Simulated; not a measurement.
# Quasiparticle gap of Al2O3 (Corundum)

Aim: the quasiparticle gap of Al2O3 (Corundum), starting from HSE06.

Main program and level: unnamed code; HSE06, then G0W0 on it, plane waves, PAW.

**Experimental background.**

- Gap 8.7 eV: optical band gap of host from absorption; optical absorption, quoted from earlier work; bulk crystal (high-purity reference sample) (quoted in “Multi-petahertz electron interference in Cr:Al2O3 solid-state material”, 2018, pmc:5906618).

Report form: the programs' logs are mostly left out.

In doubt: masses and optical values from hybrid runs of this build are listed as unsure (step 3), which bears on the screening that GW takes from such a start.

## Step 1: Starting point

Symmetry: R-3c, No. 167, trigonal system. The conventional cell has a = 4.760 Å, b = 4.760 Å, c = 12.996 Å, α = 90.00°, β = 90.00°, γ = 120.00°. Al has 6 O at 1.85 to 1.97 Å nearest. Nearest to O lie 4 Al at 1.85 to 1.97 Å. Farther neighbours and most contacts between anions are not listed.

As a file:

```cif
data_structure
_symmetry_space_group_name_H-M 'R-3c:H'
_symmetry_Int_Tables_number 167
_cell_length_a 4.7605
_cell_length_b 4.7605
_cell_length_c 12.9956
_cell_angle_alpha 90.000
_cell_angle_beta 90.000
_cell_angle_gamma 120.000
_cell_volume 255.05
loop_
_atom_site_label
_atom_site_type_symbol
_atom_site_symmetry_multiplicity
_atom_site_Wyckoff_symbol
_atom_site_fract_x
_atom_site_fract_y
_atom_site_fract_z
_atom_site_occupancy
Al1 Al 12 c 0.33333 0.66667 0.01883 1
O1 O 18 e 0.30668 0.00000 0.25000 1
```

The cell and positions come from the Crystallography Open Database and are kept as given unless a step says otherwise. The default PAW set here is soft_2. Its files were made with PBE.

## Step 2: The starting point: HSE06

The screened hybrid is the usual rung above semilocal functionals: a quarter of exact exchange, cut off beyond a few ångström.

This step: DFT, HSE06, plane waves, PAW.

input.yaml

```yaml
crystal:
  lattice:
    - [2.38025, 1.3742379782, 4.3318666667]
    - [-2.38025, 1.3742379782, 4.3318666667]
    - [0.0, -2.7484759565, 4.3318666667]
  atoms:
    - { symbol: Al, position: [0.35216, 0.35216, 0.35216] }
    - { symbol: Al, position: [0.14784, 0.14784, 0.14784] }
    - { symbol: Al, position: [0.64784, 0.64784, 0.64784] }
    - { symbol: Al, position: [0.85216, 0.85216, 0.85216] }
    - { symbol: O, position: [0.55668, 0.94332, 0.25] }
    - { symbol: O, position: [0.25, 0.55668, 0.94332] }
    - { symbol: O, position: [0.94332, 0.25, 0.55668] }
    - { symbol: O, position: [0.44332, 0.05668, 0.75] }
    - { symbol: O, position: [0.75, 0.44332, 0.05668] }
    - { symbol: O, position: [0.05668, 0.75, 0.44332] }
kpoints:
  mp_grid: { grid: [4, 4, 4] }
  band_path:
    path:
      - [0.0, 0.0, 0.0]
      - [0.5, 0.5, 0.5]
      - [0.76623952, 0.23376048, 0.5]
      - [0.5, -0.23376048, 0.23376048]
      - [0.5, 0.0, 0.0]
      - [0.36688024, -0.36688024, 0.0]
      - [0.63311976, 0.0, 0.36688024]
      - [0.5, 0.0, 0.5]
    npoints: 1
hamiltonian:
  xc: hse06
scf:
  occupations: { method: fixed }
  n_extra_bands: 7
output:
  eigenvalues: true
```

Command:

```console
$ dft run input.yaml --threads 3 --pin off --max-ram 92160MiB --backend cuda --events-out ev --progress --plain --runs-dir out --devices 1 --max-vram 13GiB  # rebuilt from the run's record
```

It took 17 s on 1 × NVIDIA H100 80GB HBM3 (shared by 6 runs) with 3 threads of AMD EPYC 7R13 (Zen 3), shared host; peak memory 1.3 GiB; 29 s of CPU time.

Numbers from this step:

| Item | Value |
| --- | --- |
| gap | 8.080 eV |
| valence top at | Γ |
| conduction bottom at | Γ |
| least direct gap | 8.080 eV |
| exact-exchange fraction | 0.25 |

The gap is direct, at Γ.

## Step 3: The quasiparticle correction

G0W0 replaces the xc potential by the self-energy, built once from these orbitals. Only a window of levels is corrected, while the sums run over the empty bands that the input names.

This step: G0W0 on HSE06, plane waves, PAW.

input.yaml, the sections that differ from step 2:

```yaml
kpoints:
  mp_grid: { grid: [4, 4, 4] }
scf:
  occupations: { method: fixed }
gw:
  n_empty_bands: 466
  ecut_chi: 180.0
  qp_bands: [v3, c3]
  qp_kpoints: band_edges
  screening: { model: contour_deformation }
# crystal, hamiltonian: as in step 2
# output: removed
```

The job ended after 58 s (1 × NVIDIA H100 80GB HBM3 (shared by 6 runs) with 3 threads; peak memory 2 GiB).

Numbers from this step:

| Item | Value |
| --- | --- |
| bands summed | 490 |
| RPA ε∞ on this mesh (eigenvalues) | 2.694, 2.715, 2.715 |
| plane waves in the screening matrix | 465 |
| q-points in the mesh | 64 |
| G0W0 gap on the mesh | 9.774 eV |
| k of the valence top | 0, 0, 0 |
| k of the conduction bottom | 0, 0, 0 |
| starting gap on the mesh | 8.080 eV |
| Z at the valence top | 0.8315 |
| Z at the conduction bottom | 0.8697 |
| least direct G0W0 gap on the computed points | 9.774 eV |

The gap on the mesh goes from 8.08 eV to 9.77 eV, a correction of +1.69 eV. Between the two edge states, bare exchange in place of the xc potential would open the gap by 9.11 eV, and correlation takes back 7.42 eV.

Limits: finite bands, cutoff and mesh. v1 is the top filled band, c1 the lowest empty one. Levels before and after the correction, in eV, zero at the valence-band top of each column:

```
       conduction bottom  valence top
HSE06               8.08         0.00
 G0W0               9.77         0.00
```

```
         level  occupation  energy (eV)
HSE06  Γ v3-v2           2       -0.059
HSE06     Γ v1           2        0.000
HSE06     Γ c1           0        8.080
HSE06     Γ c2           0       11.060
HSE06     Γ c3           0       12.857
 G0W0  Γ v3-v2           2       -0.072
 G0W0     Γ v1           2        0.000
 G0W0     Γ c1           0        9.774
 G0W0     Γ c2           0       12.664
 G0W0     Γ c3           0       14.803
```

Mean over the mesh in bins of 0.25 1/Å. The static inverse dielectric function, diagonal by length of q+G:

```
length of q+G (Å⁻¹)  static inverse dielectric function, diagonal
               0.36                                         0.389
               0.49                                         0.398
               0.74                                         0.431
               1.26                                         0.518
               1.50                                         0.561
               1.76                                         0.606
               2.01                                         0.648
               2.50                                         0.725
               2.76                                         0.760
               3.01                                         0.793
               3.25                                         0.820
               3.75                                         0.863
               4.01                                         0.881
               4.26                                         0.895
               4.50                                         0.908
               5.00                                         0.930
               5.25                                         0.940
               5.50                                         0.949
               5.75                                         0.957
               6.25                                         0.970
               6.51                                         0.975
               6.76                                         0.980
```

The parts of the quasiparticle energy at the two band edges (eV; QP = start + Σx + Σc − Vxc):

```
 run               edge  start      Σx     Σc     Vxc     Z     QP
G0W0        valence top   6.47  -26.95   3.62  -22.65  0.83   5.79
G0W0  conduction bottom  14.55  -10.94  -3.80  -15.75  0.87  15.57
```

For a hybrid start, Vxc holds its share of exact exchange.

## Step 4: Outcome

| Property | Result |
| --- | --- |
| HSE06 gap | 8.08 eV, direct |
| G0W0 gap on the mesh | 9.77 eV, from k = Γ to k = Γ |
| GW settings | 4×4×4 mesh, 466 empty bands, screening to 180 eV |
| known limits | not at the basis limit |

In words: G0W0 changes the gap by +1.69 eV, from 8.08 eV to 9.77 eV on the mesh: the valence edge shifts by −0.68 eV and the conduction edge by +1.01 eV on the run's own scale. Z is 0.83 and 0.87 at the edges, as usual for well-defined quasiparticles. The GW step took 58 s, about 3.5 times the 17 s of the HSE06 step. Bands and cutoff are finite, so the gap is not at the basis limit. The miss can reach some tenths of an eV and take either sign; the mesh is an error of its own. Against experiment, by G0W0@HSE06: the gap of 9.77 eV lies +1.07 eV from the measured 8.7 eV (optical, quoted 2018). An exciton line or allowed optical edge lies below the quasiparticle gap by the binding energy; a forbidden edge can push the onset above it. The calculation has static nuclei and no excitons; a measured gap holds zero-point and thermal motion, which mostly lowers it. A miss this large is more than these effects usually give: tightly bound excitons can cover part of it, absorption edges can read low, one-shot GW can overshoot, and the runs shown don't tell these apart.

[Paths, hosts, dates, memory and timing lines, banners, echoed tables and standing remarks are left out of the program output.]

[Logs are printed without paths, hosts, clocks, repeated set-up lines and the standing remarks that a program may print on its own settings, such as how far it seeks lower states.]

[Runs of the session that timed out or met a known fault of the program may be left out.]

[Cells called generated may have been cut or substituted from an entry of the Crystallography Open Database or the Materials Project.]

[Hosts, paths, dates, database ids (printed as entryN), source tags and the programs' standing remarks are cut or masked in the printed files.]
